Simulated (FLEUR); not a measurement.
**Collinear magnetic orders of MnAu with FLEUR**

Aim: find out whether MnAu carries moments, and which collinear order costs least.

Program: FLEUR MaX-R8.1. Level of theory: PBE; all-electron FLAPW, Dirac cores, scalar-relativistic bands. Results are calculated unless marked as measured.

## (1) The structure

The structure is cubic, space group Pm-3m (No. 221). The conventional cell has a = 3.208 Å, b = 3.208 Å, c = 3.208 Å, α = 90.00°, β = 90.00°, γ = 90.00°. Nearest to Mn lie 8 Au at 2.78 Å. Nearest to Au lie 8 Mn at 2.78 Å. Farther neighbours are not listed.

The cell comes from a database of computed structures and need not be the stable phase.

## (2) Order 1, typed as ferro +

The parallel start comes first: it shows whether parallel moments hold.

inpgen writes inp.xml from crystal.txt; cutoffs, mixing, functional, smearing and local orbitals are then set in the file. The k list default-1 (kpts.xml, not shown) is a Γ-centred 8×8×8 mesh; where the ranks do not divide the number of points, some are split in two of half the weight.

inp.xml reads:

```
<?xml version="1.0" encoding="UTF-8" standalone="no"?>
<fleurInput fleurInputVersion="0.39">
   <comment>
      MnAu
   </comment>
   <calculationSetup>
      <cutoffs Kmax="3.6" Gmax="10.8" GmaxXC="10.8" numbands="0"/>
      <scfLoop itmax="90" minDistance="0.00002" maxIterBroyd="15" imix="Anderson" alpha="0.05" precondParam="0.0" spinf="2.0" sdNocoIR="T"/>
      <coreElectrons ctail="T" frcor="F" kcrel="0" coretail_lmax="0"/>
      <xcFunctional name="pbe" relativisticCorrections="F"/>
      <magnetism jspins="2"/>
      <soc l_soc="F" theta="0.0" phi="0.0" spav="F"/>
      <expertModes spex="0" secvar="F"/>
      <geometryOptimization l_f="F" forcealpha="1.0" forcemix="BFGS" epsdisp="0.00001" epsforce="0.00001"/>
      <ldaU l_linMix="F" mixParam="0.05" spinf="1.0"/>
   </calculationSetup>
   <cell>
      <bzIntegration valenceElectrons="32.0" mode="hist" fermiSmearingEnergy="0.00110248">
         <kPointListSelection listName="default-1"/>
         <xi:include xmlns:xi="http://www.w3.org/2001/XInclude" href="kpts.xml"> </xi:include>
      </bzIntegration>
      <xi:include xmlns:xi="http://www.w3.org/2001/XInclude" href="sym.xml"> </xi:include>
      <bulkLattice scale="1.0">
         <bravaisMatrix>
            <row-1>    6.0617842262754751     0.0000000000000000     0.0000000000000000</row-1>
            <row-2>    0.0000000000000000     6.0617842262754751     0.0000000000000000</row-2>
            <row-3>    0.0000000000000000     0.0000000000000000     6.0617842262754751</row-3>
         </bravaisMatrix>
      </bulkLattice>
   </cell>
   <atomSpecies>
      <species name="Manganese 3.501" element="Mn" atomicNumber="25">
         <mtSphere radius="2.56" gridPoints="847" logIncrement="0.014"/>
         <atomicCutoffs lmax="10" lnonsphr="8"/>
         <electronConfig flipSpins="F">
            <coreConfig>(1s1/2) (2s1/2) (2p1/2) (2p3/2)</coreConfig>
            <valenceConfig>(3s1/2) (3p1/2) (3p3/2) (4s1/2) (3d3/2) (3d5/2)</valenceConfig>
            <stateOccupation state="(3d3/2)" spinUp="1.2505" spinDown="0.7495"/>
            <stateOccupation state="(3d5/2)" spinUp="3.0" spinDown="0.0"/>
         </electronConfig>
         <energyParameters s="4" p="4" d="3" f="4"/>
         <lo type="SCLO" l="0" n="3" eDeriv="0"/>
         <lo type="SCLO" l="1" n="3" eDeriv="0"/>
      </species>
      <species name="Gold (Au)" element="Au" atomicNumber="79">
         <mtSphere radius="2.56" gridPoints="847" logIncrement="0.016"/>
         <atomicCutoffs lmax="10" lnonsphr="8"/>
         <electronConfig flipSpins="F">
            <coreConfig>(1s1/2) (2s1/2) (2p1/2) (2p3/2) (3s1/2) (3p1/2) (3p3/2) (4s1/2) (3d3/2) (3d5/2) (4p1/2) (4p3/2) (5s1/2) (4d3/2) (4d5/2) (4f5/2) (4f7/2)</coreConfig>
            <valenceConfig>(5p1/2) (5p3/2) (6s1/2) (5d3/2) (5d5/2)</valenceConfig>
            <stateOccupation state="(6s1/2)" spinUp="0.500000" spinDown="0.500000"/>
         </electronConfig>
         <energyParameters s="6" p="6" d="5" f="5"/>
         <lo type="SCLO" l="1" n="5" eDeriv="0"/>
      </species>
   </atomSpecies>
   <atomGroups>
      <atomGroup species="Manganese 3.501">
         <relPos label="                   1">1.000/2.000 1.000/2.000 1.000/2.000</relPos>
         <force calculate="T" relaxXYZ="TTT"/>
      </atomGroup>
      <atomGroup species="Gold (Au)">
         <relPos label="                   2">.0000000000 .0000000000 .0000000000</relPos>
         <force calculate="T" relaxXYZ="TTT"/>
      </atomGroup>
   </atomGroups>
   <output dos="F" band="F" slice="F">
      <bandDOS minEnergy="-.5*Htr" maxEnergy="0.5*Htr" sigma="0.015" storeEVData="T"/>
      <plotting iplot="0" polar="F">
         <plot TwoD="T" vec1="  1.0  0.0  0.0" vec2="  0.0  1.0  0.0" vec3="  0.0  0.0  1.0" zero="  0.0  0.0  0.0" file="plot"/>
      </plotting>
      <moessbauerParams electricFieldGradient="F" isomerShift="F" coreHyperfine="F" valenceHyperfine="F"/>
   </output>
</fleurInput>
```

crystal.txt reads:

```
MnAu
&input film=F cartesian=F /
3.20775807000  0.00000000000  0.00000000000
0.00000000000  3.20775807000  0.00000000000
0.00000000000  0.00000000000  3.20775807000
1.8897261246
1.0 1.0 1.0

2
25 0.50000000000  0.50000000000  0.50000000000 : 3.501
79 0.00000000000  0.00000000000  0.00000000000

&kpt div1=8 div2=8 div3=8 gamma=T /
```

On the command line:

```console
$ OMP_NUM_THREADS=1 inpgen -f crystal.txt > inpgen.log  # inp.xml is then edited as shown
$ OMP_NUM_THREADS=1 mpirun -n 4 fleur_MPI > fleur.log
```

The log of the run:

```text
Welcome to FLEUR        (www.flapw.de)
      MaX-Release 8.1          (www.max-centre.eu)

 ========== k-point set info ==========
 Selected k-point list: default-1
 k-point list type: mesh
 0 x 0 x 0
 Number of k points: 36

 ------------Calculation Setup---------------------------
 Number of MPI-tasks      :            4
 Number of PE/node        :            4
 Number of OMP-threads    :            1
 k-points in parallel     :            4
 pe's per k-point         :            1
 No of k-point loops      :            9
 Eigenvalue solver        :       lapack
 Number of basis functions:          198
 Approximate size of matrices (H+S) per k-point:         0.001 GB
 --------------------------------------------------------
 Iteration:     1   Distance:      23.97242834 me/bohr^3
 Iteration:     2   Distance:      15.62832250 me/bohr^3
 Iteration:     3   Distance:       9.11061907 me/bohr^3
 Iteration:     4   Distance:       7.16268965 me/bohr^3
 Iteration:     5   Distance:       6.01581252 me/bohr^3
 Iteration:     6   Distance:       5.35069523 me/bohr^3
 Iteration:     7   Distance:       2.33576017 me/bohr^3
 Iteration:     8   Distance:       2.34388836 me/bohr^3
 Iteration:     9   Distance:       0.81315754 me/bohr^3
 Iteration:    10   Distance:       0.86564224 me/bohr^3
 Iteration:    11   Distance:       0.08382569 me/bohr^3
 Iteration:    12   Distance:       0.13204152 me/bohr^3
 Iteration:    13   Distance:       0.06252177 me/bohr^3
 Iteration:    14   Distance:       0.04157584 me/bohr^3
 Iteration:    15   Distance:       0.01232126 me/bohr^3
 Iteration:    16   Distance:       0.01163089 me/bohr^3
 Iteration:    17   Distance:       0.00739978 me/bohr^3
 Iteration:    18   Distance:       0.00186820 me/bohr^3
 Iteration:    19   Distance:       0.00066272 me/bohr^3
 Iteration:    20   Distance:       0.00089848 me/bohr^3
 Iteration:    21   Distance:       0.00029852 me/bohr^3
 Iteration:    22   Distance:       0.00018482 me/bohr^3
 Iteration:    23   Distance:       0.00003823 me/bohr^3
 Iteration:    24   Distance:       0.00002445 me/bohr^3
 Iteration:    25   Distance:       0.00000173 me/bohr^3

 ********************************************************************
 Run finished successfully
 Stop message:
   all done
 ********************************************************************

--- out.xml (last complete iteration) ---
<iteration numberForCurrentRun="   25" overallNumber="   25">
         [... left out ...]
         <bandgap value="0.0033829512" units="eV"/>
         <sumValenceSingleParticleEnergies value="-20.6908516861" units="Htr"/>
         <FermiEnergy value="0.3452916902" units="Htr"/>
         <valenceDensity>
            <mtCharges spin="1">
               <mtCharge atomType="1" total="8.9774940" s="1.2068227" p="3.2042943" d="4.5409597" f="0.0184972"/>
               <mtCharge atomType="2" total="7.8808227" s="0.3014194" p="3.1739216" d="4.3847447" f="0.0159989"/>
            </mtCharges>
            <mtCharges spin="2">
               <mtCharge atomType="1" total="5.0138615" s="1.1798660" p="3.1875820" d="0.6222411" f="0.0176050"/>
               <mtCharge atomType="2" total="7.8124318" s="0.3538017" p="3.2057568" d="4.2451001" f="0.0060002"/>
            </mtCharges>
            <spinDependentCharge spin="1" total="18.0313351" interstitial="1.1730183" mtSpheres="16.8583167"/>
            <spinDependentCharge spin="2" total="13.9686649" interstitial="1.1423716" mtSpheres="12.8262933"/>
            <totalCharge value="32.0000000000"/>
         </valenceDensity>
         [... left out ...]
         <allElectronCharges>
            <spinDependentCharge spin="1" total="54.0313351" interstitial="1.1732403" mtSpheres="52.8580948"/>
            <spinDependentCharge spin="2" total="49.9686649" interstitial="1.1425958" mtSpheres="48.8260692"/>
            <totalCharge value="103.9999999917"/>
         </allElectronCharges>
         <magneticMomentsInMTSpheres units="muBohr">
            <globalMagMoment atomType="1" vec="0.00000   0.00000   3.96363"/>
            <localMagMoment atomType="1" vec="0.00000   0.00000   3.96363"/>
            <globalMagMoment atomType="2" vec="0.00000   0.00000   0.06839"/>
            <localMagMoment atomType="2" vec="0.00000   0.00000   0.06839"/>
         </magneticMomentsInMTSpheres>
         <moessbauerParams unitsHFF="kG" unitsIS="e/bohr^3" unitsEFG="Htr/bohr^2">
         </moessbauerParams>
         <totalEnergy value="   -20206.5800301248" units="Htr">
            <sumOfEigenvalues value="   -12387.2403149495">
               <coreElectrons value="-12366.5494632634"/>
               <valenceElectrons value="-20.6908516861"/>
            </sumOfEigenvalues>
            <densityCoulombPotentialIntegral value="-34902.7856562638"/>
            <densityEffectivePotentialIntegral value="-35449.0854150594"/>
            <chargeDenXCDenIntegral value="-417.8765432434"/>
            <FockExchangeEnergyValence value="0.0000000000"/>
            <FockExchangeEnergyCore value="0.0000000000"/>
            <atomTypeDependentContributions atomType="1">
               <electronNucleiInteractionDifferentMTs value="1381.5754959404"/>
               <MadelungTerm value="-9.2013923767"/>
            </atomTypeDependentContributions>
            <atomTypeDependentContributions atomType="2">
               <electronNucleiInteractionDifferentMTs value="23974.7981173696"/>
               <MadelungTerm value="-33.5807531727"/>
            </atomTypeDependentContributions>
            <tkbTimesEntropy value="0.0001607010"/>
            <freeEnergy value="-20206.5801908258"/>
            <extrapolationTo0K value="-20206.5801104753"/>
         </totalEnergy>
         <densityConvergence units="me/bohr^3">
            <chargeDensity spin="1" distance="0.0000010654"/>
            <chargeDensity spin="2" distance="0.0000011320"/>
            <overallChargeDensity distance="0.0000017303"/>
            <spinDensity distance="0.0000013561"/>
         </densityConvergence>
      </iteration>
```

Elapsed: 16 s, on 4 MPI ranks of Intel Xeon Platinum 8488C (Sapphire Rapids), shared host; peak memory 0.26 GiB; 63 s of CPU time.

Numbers from this step:

| Item | Value |
| --- | --- |
| free energy | -549849.0583 eV |
| program's band gap on this mesh (in a metal only a level spacing) | 0.003383 eV |
| magnetization | 4.063 μB |
| final state | ferromagnetic |
| largest moment | 3.964 μB |

After 25 cycles the largest moment stands at 3.96 μB.

## (3) Run 2 (antiferro q=(1/2,1/2,1/2) +-)

Reversing part of the moments tests the sign of the couplings between them.

The cell is doubled to 4 atoms to hold this order. The mesh is halved along the doubled vector, so that both cells sample the same points. The k list default-1 (kpts.xml, not shown) is a Γ-centred 4×8×8 mesh.

inp.xml, as its differences from that of step 2:

```diff
@@ -17,3 +17,3 @@
    <cell>
-      <bzIntegration valenceElectrons="32.0" mode="hist" fermiSmearingEnergy="0.00110248">
+      <bzIntegration valenceElectrons="64.0" mode="hist" fermiSmearingEnergy="0.00110248">
          <kPointListSelection listName="default-1"/>
@@ -24,5 +24,5 @@
          <bravaisMatrix>
-            <row-1>    6.0617842262754751     0.0000000000000000     0.0000000000000000</row-1>
-            <row-2>    0.0000000000000000     6.0617842262754751     0.0000000000000000</row-2>
-            <row-3>    0.0000000000000000     0.0000000000000000     6.0617842262754751</row-3>
+            <row-1>   12.1235684525509502     0.0000000000000000     0.0000000000000000</row-1>
+            <row-2>    6.0617842262754751     6.0617842262754751     0.0000000000000000</row-2>
+            <row-3>    6.0617842262754751     0.0000000000000000     6.0617842262754751</row-3>
          </bravaisMatrix>
@@ -39,2 +39,15 @@
             <stateOccupation state="(3d5/2)" spinUp="3.0" spinDown="0.0"/>
+         </electronConfig>
+         <energyParameters s="4" p="4" d="3" f="4"/>
+         <lo type="SCLO" l="0" n="3" eDeriv="0"/>
+         <lo type="SCLO" l="1" n="3" eDeriv="0"/>
+      </species>
+      <species name="Manganese -3.501" element="Mn" atomicNumber="25">
+         <mtSphere radius="2.56" gridPoints="847" logIncrement="0.014"/>
+         <atomicCutoffs lmax="10" lnonsphr="8"/>
+         <electronConfig flipSpins="F">
+            <coreConfig>(1s1/2) (2s1/2) (2p1/2) (2p3/2)</coreConfig>
+            <valenceConfig>(3s1/2) (3p1/2) (3p3/2) (4s1/2) (3d3/2) (3d5/2)</valenceConfig>
+            <stateOccupation state="(3d3/2)" spinUp="0.7495" spinDown="1.2505"/>
+            <stateOccupation state="(3d5/2)" spinUp="0.0" spinDown="3.0"/>
          </electronConfig>
@@ -61,4 +74,9 @@
       </atomGroup>
+      <atomGroup species="Manganese -3.501">
+         <relPos label="                   2">.0000000000 1.000/2.000 1.000/2.000</relPos>
+         <force calculate="T" relaxXYZ="TTT"/>
+      </atomGroup>
       <atomGroup species="Gold (Au)">
-         <relPos label="                   2">.0000000000 .0000000000 .0000000000</relPos>
+         <relPos label="                   3">-1.000/4.000 .0000000000 .0000000000</relPos>
+         <relPos label="                   4">1.000/4.000 .0000000000 .0000000000</relPos>
          <force calculate="T" relaxXYZ="TTT"/>
```

crystal.txt reads:

```
MnAu
&input film=F cartesian=F /
6.41551614000  0.00000000000  0.00000000000
3.20775807000  3.20775807000  0.00000000000
3.20775807000  0.00000000000  3.20775807000
1.8897261246
1.0 1.0 1.0

4
25 0.75000000000  0.50000000000  0.50000000000 : 3.501
25 0.25000000000  0.50000000000  0.50000000000 : -3.501
79 0.00000000000  0.00000000000  0.00000000000
79 0.50000000000  0.00000000000  0.00000000000

&kpt div1=4 div2=8 div3=8 gamma=T /
```

The log of the run:

```text
[banner, memory and clock lines left out]
Welcome to FLEUR        (www.flapw.de)
      MaX-Release 8.1          (www.max-centre.eu)

 ========== k-point set info ==========
 Selected k-point list: default-1
 k-point list type: mesh
 0 x 0 x 0
 Number of k points: 40

 ------------Calculation Setup---------------------------
 Number of PE/node        :            4
 Number of OMP-threads    :            1
 k-points in parallel     :            4
 pe's per k-point         :            1
 No of k-point loops      :           10
 Eigenvalue solver        :       lapack
 Number of basis functions:          387
 Approximate size of matrices (H+S) per k-point:         0.002 GB
 Iteration:     1   Distance:      23.90940899 me/bohr^3
 Iteration:     2   Distance:      15.82463332 me/bohr^3
 Iteration:     3   Distance:       9.17568272 me/bohr^3
 Iteration:     4   Distance:       6.89209224 me/bohr^3
 Iteration:     5   Distance:       5.97697782 me/bohr^3
 Iteration:     6   Distance:       5.24753966 me/bohr^3
 Iteration:     7   Distance:       2.27977533 me/bohr^3
 Iteration:     8   Distance:       1.33710147 me/bohr^3
 Iteration:     9   Distance:       0.73070379 me/bohr^3
 Iteration:    10   Distance:       0.36873670 me/bohr^3
 Iteration:    11   Distance:       0.04374407 me/bohr^3
 Iteration:    12   Distance:       0.03919133 me/bohr^3
 Iteration:    13   Distance:       0.00985869 me/bohr^3
 Iteration:    14   Distance:       0.00330946 me/bohr^3
 Iteration:    15   Distance:       0.00217372 me/bohr^3
 Iteration:    16   Distance:       0.00152968 me/bohr^3
 Iteration:    17   Distance:       0.00095268 me/bohr^3
 Iteration:    18   Distance:       0.00036743 me/bohr^3
 Iteration:    19   Distance:       0.00017644 me/bohr^3
 Iteration:    20   Distance:       0.00005768 me/bohr^3
 Iteration:    21   Distance:       0.00004391 me/bohr^3
 Iteration:    22   Distance:       0.00002910 me/bohr^3
 Iteration:    23   Distance:       0.00002475 me/bohr^3
 Iteration:    24   Distance:       0.00000619 me/bohr^3

 ********************************************************************
 Run finished successfully
 Stop message:
   all done
 ********************************************************************

--- out.xml (last complete iteration) ---
<iteration numberForCurrentRun="   24" overallNumber="   24">
         [... left out ...]
         <bandgap value="0.0000000002" units="eV"/>
         <sumValenceSingleParticleEnergies value="-41.4901087495" units="Htr"/>
         <FermiEnergy value="0.3438989128" units="Htr"/>
         <valenceDensity>
            <mtCharges spin="1">
               <mtCharge atomType="1" total="8.9951140" s="1.2259690" p="3.2194666" d="4.5251181" f="0.0179707"/>
               <mtCharge atomType="2" total="4.9923165" s="1.1642594" p="3.1797755" d="0.6231476" f="0.0181930"/>
               <mtCharge atomType="3" total="7.8460422" s="0.3343468" p="3.1849503" d="4.3111736" f="0.0123798"/>
            </mtCharges>
            <mtCharges spin="2">
               <mtCharge atomType="1" total="4.9923165" s="1.1642594" p="3.1797755" d="0.6231476" f="0.0181930"/>
               <mtCharge atomType="2" total="8.9951140" s="1.2259690" p="3.2194666" d="4.5251181" f="0.0179707"/>
               <mtCharge atomType="3" total="7.8460422" s="0.3343468" p="3.1849503" d="4.3111736" f="0.0123798"/>
            </mtCharges>
            <spinDependentCharge spin="1" total="32.0000000" interstitial="2.3204852" mtSpheres="29.6795148"/>
            <spinDependentCharge spin="2" total="32.0000000" interstitial="2.3204852" mtSpheres="29.6795148"/>
            <totalCharge value="64.0000000000"/>
         </valenceDensity>
         [... left out ...]
         <magneticMomentsInMTSpheres units="muBohr">
            <globalMagMoment atomType="1" vec="0.00000   0.00000   4.00280"/>
            <localMagMoment atomType="1" vec="0.00000   0.00000   4.00280"/>
            <globalMagMoment atomType="2" vec="0.00000   0.00000  -4.00280"/>
            <localMagMoment atomType="2" vec="0.00000   0.00000  -4.00280"/>
            <globalMagMoment atomType="3" vec="0.00000   0.00000   0.00000"/>
            <localMagMoment atomType="3" vec="0.00000   0.00000   0.00000"/>
         </magneticMomentsInMTSpheres>
         [... left out ...]
         <totalEnergy value="   -40413.1663254235" units="Htr">
            <sumOfEigenvalues value="   -24774.8144920278">
               <coreElectrons value="-24733.3243832783"/>
               <valenceElectrons value="-41.4901087495"/>
            </sumOfEigenvalues>
            <densityCoulombPotentialIntegral value="-69805.8936167224"/>
            <densityEffectivePotentialIntegral value="-70898.4733093877"/>
            <chargeDenXCDenIntegral value="-835.7378585671"/>
            <FockExchangeEnergyValence value="0.0000000000"/>
            <FockExchangeEnergyCore value="0.0000000000"/>
         [... left out ...]
            <tkbTimesEntropy value="0.0004582271"/>
            <freeEnergy value="-40413.1667836506"/>
            <extrapolationTo0K value="-40413.1665545370"/>
         </totalEnergy>
         <densityConvergence units="me/bohr^3">
            <chargeDensity spin="1" distance="0.0000032680"/>
            <chargeDensity spin="2" distance="0.0000032729"/>
            <overallChargeDensity distance="0.0000021047"/>
            <spinDensity distance="0.0000061930"/>
         </densityConvergence>
      </iteration>
```

The job ended after 54 s (4 MPI ranks; peak memory 0.36 GiB; 3.6 min of CPU time).

Spin moment in the muffin-tin sphere by atom:

```csv
atom,spin moment in the muffin-tin sphere (μB)
Mn1,4.00
Mn2,-4.00
Au3,0.00
Au4,0.00
```

Read from the output:

```
free energy                                                       : -1099698.2908 eV
program's band gap on this mesh (in a metal only a level spacing) : 2.00e-10 eV
magnetization                                                     : 0 μB
final state                                                       : antiferromagnetic
```

It lies 87.1 meV a seeded atom under the first start, and its largest moment is 4.00 μB against 3.96 μB.

(Part 1 of 3 ends here.)

[Logs and program files are shortened in this print: banners, set-up blocks, solver, clock and traceback lines can be left out without a mark of their own.]

[Logs are printed without paths, hosts, clocks, repeated set-up lines and the standing remarks that a program may print on its own settings, such as how far it seeks lower states.]

[Hosts, paths, dates, database ids (printed as entryN), source tags and the programs' standing remarks are cut or masked in the printed files.]

[Where a cell is said to come from a database of computed structures, the database is the Materials Project.]
